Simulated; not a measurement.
# BAs (F-43m): modes against uniaxial strain along [110], part 2 of 3

Aim: how do the optical modes of BAs (F-43m) shift and split under this strain?

DFT PBE, scalar-relativistic, plane waves, PAW; PAW set soft_1.

So far. Step 3 (Tight relaxation): The forces vanish by symmetry and the pressure is 0.000 GPa, within the tolerances set. The cell now holds 13.90 Å³/atom.

## 4. Modes at rest

The modes at rest are the reference of the series, and the response to a field gives the dielectric tensor and the Born charges.

The input, input.yaml:

```yaml
crystal:
  lattice:
    - [0.0, 2.4046640114, 2.4046640114]
    - [2.4046640114, 0.0, 2.4046640114]
    - [2.4046640114, 2.4046640114, 0.0]
  atoms:
    - { symbol: B, position: [0.0, 0.0, 0.0] }
    - { symbol: As, position: [0.75, 0.75, 0.75] }
kpoints:
  mp_grid: { grid: [12, 12, 12] }
hamiltonian:
  xc: pbe
  pseudopotentials: { kind: paw, paw: { folder: soft_1 } }
scf:
  occupations: { method: fixed }
output:
  eigenvalues: true
phonons:
  method: dfpt
  dielectric: true
  rigid_motions: translations
```

Run with:

```bash
$ dft run input.yaml --threads 4 --pin off --max-ram 10240MiB --backend cpu --events-out ev --progress --plain --runs-dir out
```

Numbers of over 12 decimals in the logs are rounded to 6 here.

Output:

```text
[...]
Crystal: 2 atoms, lattice volume = 27.810 Å³
Basis set: ecut = 420 eV, 537 PW (Γ), exchange–correlation on 48×48×48 points (8 copies of the dense FFT grid, shifted against one another)
Bands: 13, of which v1, the nominal top of the filled ones, is band 9 counted from 1 (8 counted from 0)
Symmetry: 24 space group operations
k-points: 280 of 1728 (irreducible under 4 space group operations, time reversal used)
[...]
SCF iter   1: F=—  HF=-5012.713307 eV  |F-HF|=—  |Δ(HF+E_count)|=         —  Δρ=7.54e-2  dr2=2.06e0  ethr=3.10e-3  ⟨swp⟩=4.4  Hψ=18509  notcnv=0  defer=303
[...]
SCF iter   9: F=-5012.111814 eV  HF=-5012.111814 eV  |F-HF|=0.00e0  |Δ(HF+E_count)|=  4.18e-11  Δρ=5.31e-8  dr2=6.77e-13  ethr=1.00e-12  ⟨swp⟩=6.0  Hψ=15300  notcnv=0
SCF 1 converged in 9 iterations: F = -5012.111814 eV  dr2 = 6.77e-13
[...]
NSCF: frozen V_eff on 1 k-points
DFPT response loops at Γ: preconditioner auto → none (the input reference at scf.mixing.eps_inf says where Resta's filter doesn't serve); β = 0.50; Broyden in place of MSR1
── the response to a field inside a basis, on 12×12×12 k-points: an SCF that follows is theirs, and a resumed run solves both again ──
Bands: 10, of which v1, the nominal top of the filled ones, is band 9 counted from 1 (8 counted from 0)
k-points: 182 of 1728 (irreducible under 6 space group operations, time reversal used)
[...]
Eigensolver: Dense (182 Hₖ)
SCF iter   1: F=—  HF=-5012.111058 eV  |F-HF|=—  |Δ(HF+E_count)|=         —  Δρ=1.15e-4  dr2=9.16e-7  ethr=1.00e-1
[...]
SCF iter   3: F=-5012.111060 eV  HF=-5012.111060 eV  |F-HF|=2.04e-8  |Δ(HF+E_count)|=   4.47e-7  Δρ=1.18e-5  dr2=2.37e-8  ethr=1.67e-9
SCF 1 converged in 3 iterations: F = -5012.111060 eV  dr2 = 2.37e-8
[...]
SCF converged after 9 iterations
Free energy (F): -5012.111814 eV
[...]
Internal energy: -5012.111814 eV  (E = F + TS)
E sigma→0 (E₀):  -5012.111814 eV
Fermi energy:    10.388452 eV
[...]
--- Band table (eV; the first three rows and the last of 280) ---
  k-point 0: bands = [... 5 lower, -4.8297, 10.3885, 10.3885, 10.3885, 13.6430, 13.6430, 13.6430, 14.8022]
  k-point 1: bands = [... 5 lower, -4.7178, 9.3576, 10.1752, 10.1752, 13.7547, 13.9245, 13.9245, 15.4693]
  k-point 2: bands = [... 5 lower, -4.3857, 7.4645, 9.7225, 9.7225, 13.5943, 14.5136, 14.5136, 16.8537]
  k-point 279: bands = [... 5 lower, -0.6068, 2.4289, 5.0302, 5.3202, 15.6488, 16.2166, 17.1596, 17.3075]
--- Phonons (Γ-DFPT): 2 representative perturbations + reference, on 280 of 1728 k-points (Σ response iterations 6) ---
  k mesh reduced under 4 symmetry operations, with k and −k counted as one. Each operation leaves every solved perturbation unchanged. A smaller set is not considered because the run solves the response to a homogeneous field
  ASR residual: 3.581e-5 → 0.000e0 eV/Å²; symmetrization residual: 4.791e-7 eV/Å²
  ASR residual per site (eV/Å²): 3.58e-5 7.76e-6
  Γ frequencies (cm⁻¹): 0.00 0.00 0.00 677.20 677.20 677.20
  ε∞ (high-frequency dielectric tensor):
        9.858622    -0.000000     0.000000
       -0.000000     9.858622     0.000000
        0.000000     0.000000     9.858622
  ε⁰ (static dielectric tensor: ions relaxed, cell fixed):
        9.938155    -0.000000     0.000000
       -0.000000     9.938155     0.000000
        0.000000     0.000000     9.938155
  ε⁰ − ε∞ (ionic part):
        0.079533    -0.000000     0.000000
       -0.000000     0.079533     0.000000
        0.000000     0.000000     0.079533
  softest optical mode at Γ: 677.20 cm⁻¹; the repairs (sum rule, projections) moved no ω² at Γ by more than (0.99 cm⁻¹)²
  Born effective charges Z* (e; rows j = field, columns β = displacement):
    site 0:
        -0.44129    0.00000   -0.00000
        -0.00000   -0.44129   -0.00000
        -0.00000   -0.00000   -0.44129
    site 1:
         0.44129   -0.00000    0.00000
         0.00000    0.44129    0.00000
         0.00000    0.00000    0.44129
  Z* charge neutrality: 1.207e-4 e pre-enforcement
  solved inside a basis spanned on kpoints, on 12×12×12 k-points, its susceptibility summed on 16×16×16: ε∞ is read to err by 2.8e-2, Z* by 1.5e-2 e (field_mesh: kpoints solves on kpoints); Z* is corrected for what the basis lacks
  optical modes at Γ without the LO–TO term, one row a degenerate level:
      ω (cm⁻¹)  modes    IR ((D/Å)²/amu)
        677.20      3             1.4267
  optical modes at Γ + LO–TO along q̂ = [1.0000, 0.0000, 0.0000]:
      ω (cm⁻¹)  modes    IR ((D/Å)²/amu)
        677.20      2             0.9511
        679.93      1             0.4756
  optical modes at Γ + LO–TO along q̂ = [0.0000, 1.0000, 0.0000]:
      ω (cm⁻¹)  modes    IR ((D/Å)²/amu)
        677.20      2             0.9511
        679.93      1             0.4756
  optical modes at Γ + LO–TO along q̂ = [0.0000, 0.0000, 1.0000]:
      ω (cm⁻¹)  modes    IR ((D/Å)²/amu)
        677.20      2             0.9511
        679.93      1             0.4756
```

It took 19 s on 4 threads of Arm Neoverse V2, shared host; peak memory 0.68 GiB; 71 s of CPU time.

Numbers from this step:

```
sum-rule residual before enforcement                    : 3.58e-5 eV/Å²
miss of the charge sum rule                             : 1.21e-4 e
estimated error of the dielectric tensor                : 0.02818
estimated error of the Born charges                     : 0.01546 e
point group                                             : -43m
highest optical mode at the zone centre (no LO-TO term) : 677.2 cm⁻¹
lowest optical zone-centre mode                         : 677.2 cm⁻¹
mean high-frequency dielectric constant                 : 9.859
largest Born charge (third of the trace)                : -0.4413 e
mean static dielectric constant                         : 9.938
top of the zone-centre spectrum with the field          : 679.9 cm⁻¹
```

Without the LO-TO term. Patterns of degenerate modes are one choice out of their space. The modes at Γ (shares of kinetic energy by element, %):

| mode | frequency (cm⁻¹) | symmetry | B % | As % |
| --- | --- | --- | --- | --- |
| 1 | 0.0 | acoustic | 13 | 87 |
| 2 | 0.0 | acoustic | 13 | 87 |
| 3 | 0.0 | acoustic | 13 | 87 |
| 4 | 677.2 | T2 | 87 | 13 |
| 5 | 677.2 | T2 | 87 | 13 |
| 6 | 677.2 | T2 | 87 | 13 |

Displacements in mode 6 (677.2 cm⁻¹), the largest set to 1:
```
B1   0.00  1.00  0.00
As2  0.00 -0.14  0.00
```

Optical modes at the zone centre, without and with the macroscopic field of the longitudinal modes; each column is sorted by frequency, so a row need not hold one and the same mode. Modes with and without the field, by row:

| rank among optical modes | no field (cm⁻¹) | q along (1, 0, 0) (cm⁻¹) |
| --- | --- | --- |
| 1 | 677.2 | 677.2 |
| 2 | 677.2 | 677.2 |
| 3 | 677.2 | 679.9 |

Born charge (rows field, columns displacement) (e), principal values of the symmetric part by kind of site:

| atom | atoms with these values | low | middle | high | mean |
| --- | --- | --- | --- | --- | --- |
| B1 | 1 | -0.4413 | -0.4413 | -0.4413 | -0.4413 |
| As2 | 1 | 0.4413 | 0.4413 | 0.4413 | 0.4413 |

In full for B1:

```
-0.4413  0.0000  0.0000
 0.0000 -0.4413  0.0000
 0.0000  0.0000 -0.4413
```

High-frequency dielectric tensor:

```
9.86 0.00 0.00
0.00 9.86 0.00
0.00 0.00 9.86
```

Static dielectric tensor (ions relaxed, fixed cell):

```
9.94 0.00 0.00
0.00 9.94 0.00
0.00 0.00 9.94
```

Transverse modes. Infrared lines, with heights relative to the strongest:

| position (cm⁻¹) | label | relative intensity |
| --- | --- | --- |
| 677 | T2 | 100 |

Before it was imposed, the acoustic sum rule was missed by 3.6e-5 eV/Å² and the charge sum rule by 1.2e-4 e. Small misses are needed for a sound result but don't prove that mesh and cutoff are converged. The lowest optical mode is real, 677 cm⁻¹.

## 5. Relaxation of a member: uniaxial strain of +4 % along [110]

The cell takes a uniaxial strain of +4 % along [110]. The strained length and the angles are held, while the rest of the cell and the atoms relax.

The input, input.yaml:

```yaml
crystal:
  lattice:
    - [0.0486950752, 2.4521554966, 2.3876741574]
    - [2.4521554966, 0.0486950752, 2.3876741574]
    - [2.5008505718, 2.5008505718, -1.0e-10]
  atoms:
    - { symbol: B, position: [-0.0011928301, -0.0011928301, 0.0011928301] }
    - { symbol: As, position: [0.7511928301, 0.7511928301, 0.7488071699] }
  conventional_axes: [[0, 0, 1], [1, -1, 0], [1, 1, -1]]
kpoints:
  mp_grid: { grid: [12, 12, 12] }
hamiltonian:
  xc: pbe
  pseudopotentials: { kind: paw, paw: { folder: soft_1 } }
scf:
  occupations: { method: gaussian, width: 0.02 }
output:
  forces: true
  stress: true
  eigenvalues: true
relax:
  adjacent_minimum: "off"
  f_tol: 0.001
  max_steps: 60
  cell: { stress_tol: 0.01, fix: [a, angles] }
```

Output:

```text
[...]
Crystal: 2 atoms, lattice volume = 28.703 Å³
Basis set: ecut = 420 eV, 555 PW (Γ), exchange–correlation on 48×48×48 points (8 copies of the dense FFT grid, shifted against one another)
Bands: 13, of which v1, the nominal top of the filled ones, is band 9 counted from 1 (8 counted from 0)
Symmetry: 4 space group operations
[...]
k-points: 280 of 1728 (time reversal used)
[...]
--- Relaxed structure (4 steps of the walk, 4 accepted, 1 SCFs on fresh bases) ---
[...]
cell:  # Å, volume = 28.6299 Å³
    - [0.048879, 2.451972, 2.381942]
    - [2.451972, 0.048879, 2.381942]
    - [2.5008505718, 2.5008505718, -5.0000038826729726e-11]
  atoms:
    - { symbol: B, position: [-0.00154617, -0.00154617, 0.00154617] }
    - { symbol: As, position: [0.751546, 0.751546, 0.748454] }
[key lines of the parts left out:]
SCF converged after 5 iterations
Free energy (F): -5012.074309 eV
Fermi energy:    10.471727 eV
P = ⅓ Tr σ = -3.4757 GPa (-34.757 kbar)
```

Wall time 11 s (4 threads); peak memory 0.45 GiB; 41 s of CPU time.

Step by step:

| step | energy less that of the first step (eV) | largest force component (eV/Å) | pressure (GPa) | volume (Å³) |
| --- | --- | --- | --- | --- |
| 1 | 0.0000 | 0.0465 | -3.75 | 28.70 |
| 2 | -0.0002 | 0.0106 | -3.45 | 28.62 |
| 3 | -0.0002 | 0.0012 | -3.45 | 28.62 |
| 4 | -0.0002 | 0.0004 | -3.47 | 28.63 |
| 5* | -0.0002 | 0.0003 | -3.48 | 28.63 |

Relaxation steps marked * repeat the geometry before them on a plane-wave basis chosen anew for their cell, so energy and pressure can jump there.

Forces are held to the 4 operations that the run works with; a distortion that breaks them can't arise in this run.

| conventional cell, symmetrised | before | after | change |
| --- | --- | --- | --- |
| a (Å) | 3.399 | 3.398 | -0.0 % |
| b (Å) | 3.537 | 3.537 | -0.0 % |
| c (Å) | 4.775 | 4.764 | -0.2 % |
| volume (Å³/atom) | 14.35 | 14.31 | -0.3 % |

The relaxed structure:

```xyz
2
Lattice="0.0489 2.4520 2.3819 2.4520 0.0489 2.3819 2.5009 2.5009 0.0000" Properties=species:S:1:pos:R:3 pbc="T T T"
B     0.0000    0.0000   -0.0074
As    3.7513    3.7513    3.5803
```

This step gave:

| Property | Result |
| --- | --- |
| pressure | -3.476 GPa |
| gap on the k-mesh | 0.7317 eV |
| volume per atom | 14.31 Å³ |

The largest force component left is 0.35 meV/Å.

## 6. Modes of this member: uniaxial strain of +4 % along [110]

The zone-centre modes follow for uniaxial strain of +4 % along [110].

input.yaml, the sections that differ from step 5:

```yaml
crystal:
  lattice:
    - [0.0488785479, 2.4519720239, 2.3819417364]
    - [2.4519720239, 0.0488785479, 2.3819417364]
    - [2.5008505718, 2.5008505718, -1.0e-10]
  atoms:
    - { symbol: B, position: [-0.0015461741, -0.0015461741, 0.0015461741] }
    - { symbol: As, position: [0.7515461741, 0.7515461741, 0.7484538259] }
scf:
  occupations: { method: fixed }
output:
  eigenvalues: true
phonons:
  method: dfpt
# kpoints, hamiltonian: as in step 5
# relax: removed
```

Output:

```text
zone centre: on kpoints.mp_grid the ground state, and the responses unless they are solved on pairs of k-points, stand on 476 of the mesh's 1728 k-points, reduced under 2 symmetry operations, with k and −k counted as one. Each operation leaves every solved displacement unchanged or reverses it
[...]
Crystal: 2 atoms, lattice volume = 28.630 Å³
Basis set: ecut = 420 eV, 555 PW (Γ), exchange–correlation on 48×48×48 points (8 copies of the dense FFT grid, shifted against one another)
Bands: 13, of which v1, the nominal top of the filled ones, is band 9 counted from 1 (8 counted from 0)
Symmetry: 4 space group operations
k-points: 476 of 1728 (irreducible under 2 space group operations, time reversal used)
[...]
SCF iter   1: F=—  HF=-5012.627499 eV  |F-HF|=—  |Δ(HF+E_count)|=         —  Δρ=7.17e-2  dr2=1.93e0  ethr=3.10e-3  ⟨swp⟩=4.4  Hψ=31514  notcnv=0  defer=576
[...]
SCF iter   9: F=-5012.074309 eV  HF=-5012.074309 eV  |F-HF|=2.27e-11  |Δ(HF+E_count)|=  7.65e-10  Δρ=2.82e-7  dr2=1.24e-11  ethr=1.00e-12  ⟨swp⟩=8.0  Hψ=37735  notcnv=0
SCF 1 converged in 9 iterations: F = -5012.074309 eV  dr2 = 1.24e-11
[...]
SCF converged after 9 iterations
Free energy (F): -5012.074309 eV
[...]
Internal energy: -5012.074309 eV  (E = F + TS)
E sigma→0 (E₀):  -5012.074309 eV
Fermi energy:    10.106062 eV
[...]
--- Band table (eV; the first three rows and the last of 476) ---
  k-point 0: bands = [... 5 lower, -5.0121, 9.7606, 9.9801, 10.1061, 12.8560, 12.9488, 13.5400, 14.2007]
  k-point 1: bands = [... 5 lower, -4.9067, 8.7834, 9.7829, 9.8213, 13.1171, 13.3405, 13.7829, 14.7016]
  k-point 2: bands = [... 5 lower, -4.5949, 6.9239, 9.3486, 9.4231, 13.1926, 13.7975, 14.2893, 16.1011]
  k-point 475: bands = [... 5 lower, -0.9566, 1.8556, 5.6439, 6.1901, 10.8546, 11.6229, 20.7900, 20.9997]
[...]
ASR residual: 1.827e-4 → 0.000e0 eV/Å²; symmetrization residual: 6.874e-7 eV/Å²
  ASR residual per site (eV/Å²): 2.90e-5 1.83e-4
  Γ frequencies (cm⁻¹): 0.00 0.00 0.00 632.22 659.73 677.19
  non-analytic LO–TO correction: not included (Born effective charges unavailable; polar crystals: no LO–TO splitting at Γ)
```

Elapsed: 16 s, on 4 threads; peak memory 0.77 GiB.

Numbers from this step:

* sum-rule residual before enforcement: 1.83e-4 eV/Å²
* point group: mm2
* lowest optical zone-centre mode: 632.2 cm⁻¹

Without the LO-TO term. Patterns of degenerate modes are one choice out of their space. The modes at Γ (shares of kinetic energy by element, %):

| mode | frequency (cm⁻¹) | symmetry | B % | As % |
| --- | --- | --- | --- | --- |
| 1 | 0.0 | acoustic | 13 | 87 |
| 2 | 0.0 | acoustic | 13 | 87 |
| 3 | 0.0 | acoustic | 13 | 87 |
| 4 | 632.2 | B2 | 87 | 13 |
| 5 | 659.7 | A1 | 87 | 13 |
| 6 | 677.2 | B1 | 87 | 13 |

Displacements in mode 4 (632.2 cm⁻¹), the largest set to 1:
```
B1   1.00  1.00  0.00
As2 -0.14 -0.14  0.00
```

Displacements in mode 6 (677.2 cm⁻¹), the largest set to 1:
```
B1  -1.00  1.00  0.00
As2  0.14 -0.14  0.00
```

Without the LO-TO term the lowest optical mode is real, 632 cm⁻¹, and the highest lies at 677.2 cm⁻¹.

## 7. A member of the series: uniaxial strain of -4 % along [110]

The cell takes a uniaxial strain of -4 % along [110]. The strained length and the angles are held, while the rest of the cell and the atoms relax.

The input, input.yaml:

```yaml
crystal:
  lattice:
    - [-0.048764185, 2.357241636, 2.4213555466]
    - [2.357241636, -0.048764185, 2.4213555466]
    - [2.308477451, 2.308477451, 0.0]
  atoms:
    - { symbol: B, position: [0.0013975475, 0.0013975475, -0.0013975475] }
    - { symbol: As, position: [0.7486024525, 0.7486024525, 0.7513975475] }
  conventional_axes: [[0, 0, 1], [1, -1, 0], [1, 1, -1]]
kpoints:
  mp_grid: { grid: [12, 12, 12] }
hamiltonian:
  xc: pbe
  pseudopotentials: { kind: paw, paw: { folder: soft_1 } }
scf:
  occupations: { method: gaussian, width: 0.02 }
output:
  forces: true
  stress: true
  eigenvalues: true
relax:
  adjacent_minimum: "off"
  f_tol: 0.001
  max_steps: 60
  cell: { stress_tol: 0.01, fix: [a, angles] }
```

Output:

```text
[...]
Crystal: 2 atoms, lattice volume = 26.897 Å³
Basis set: ecut = 420 eV, 533 PW (Γ), exchange–correlation on 48×48×48 points (8 copies of the dense FFT grid, shifted against one another)
Bands: 13, of which v1, the nominal top of the filled ones, is band 9 counted from 1 (8 counted from 0)
Symmetry: 4 space group operations
[...]
k-points: 280 of 1728 (time reversal used)
[...]
k-point 279: bands = [... 5 lower, -0.5698, 2.1372, 6.6136, 7.2842, 12.0900, 13.0106, 22.2458, 22.4374]
--- Relaxed structure (5 steps of the walk, 5 accepted, 1 SCFs on fresh bases) ---
[...]
cell:  # Å, volume = 26.9633 Å³
    - [-0.048972, 2.357450, 2.426862]
    - [2.357450, -0.048972, 2.426862]
    - [2.308477451, 2.308477451, 0.0]
  atoms:
    - { symbol: B, position: [0.00190966, 0.00190966, -0.00190966] }
    - { symbol: As, position: [0.748090, 0.748090, 0.751910] }
[key lines of the parts left out:]
SCF converged after 5 iterations
Free energy (F): -5012.067091 eV
Fermi energy:    11.548376 eV
P = ⅓ Tr σ = 4.4383 GPa (44.383 kbar)
```

It took 12 s on 4 threads; peak memory 0.44 GiB.

(Continued in part 3 of 3.)

[Logs are printed without paths, hosts, clocks, repeated set-up lines and the standing remarks that a program may print on its own settings, such as how far it seeks lower states.]

[Hosts, paths, dates, database ids (printed as entryN), source tags and the programs' standing remarks are cut or masked in the printed files.]
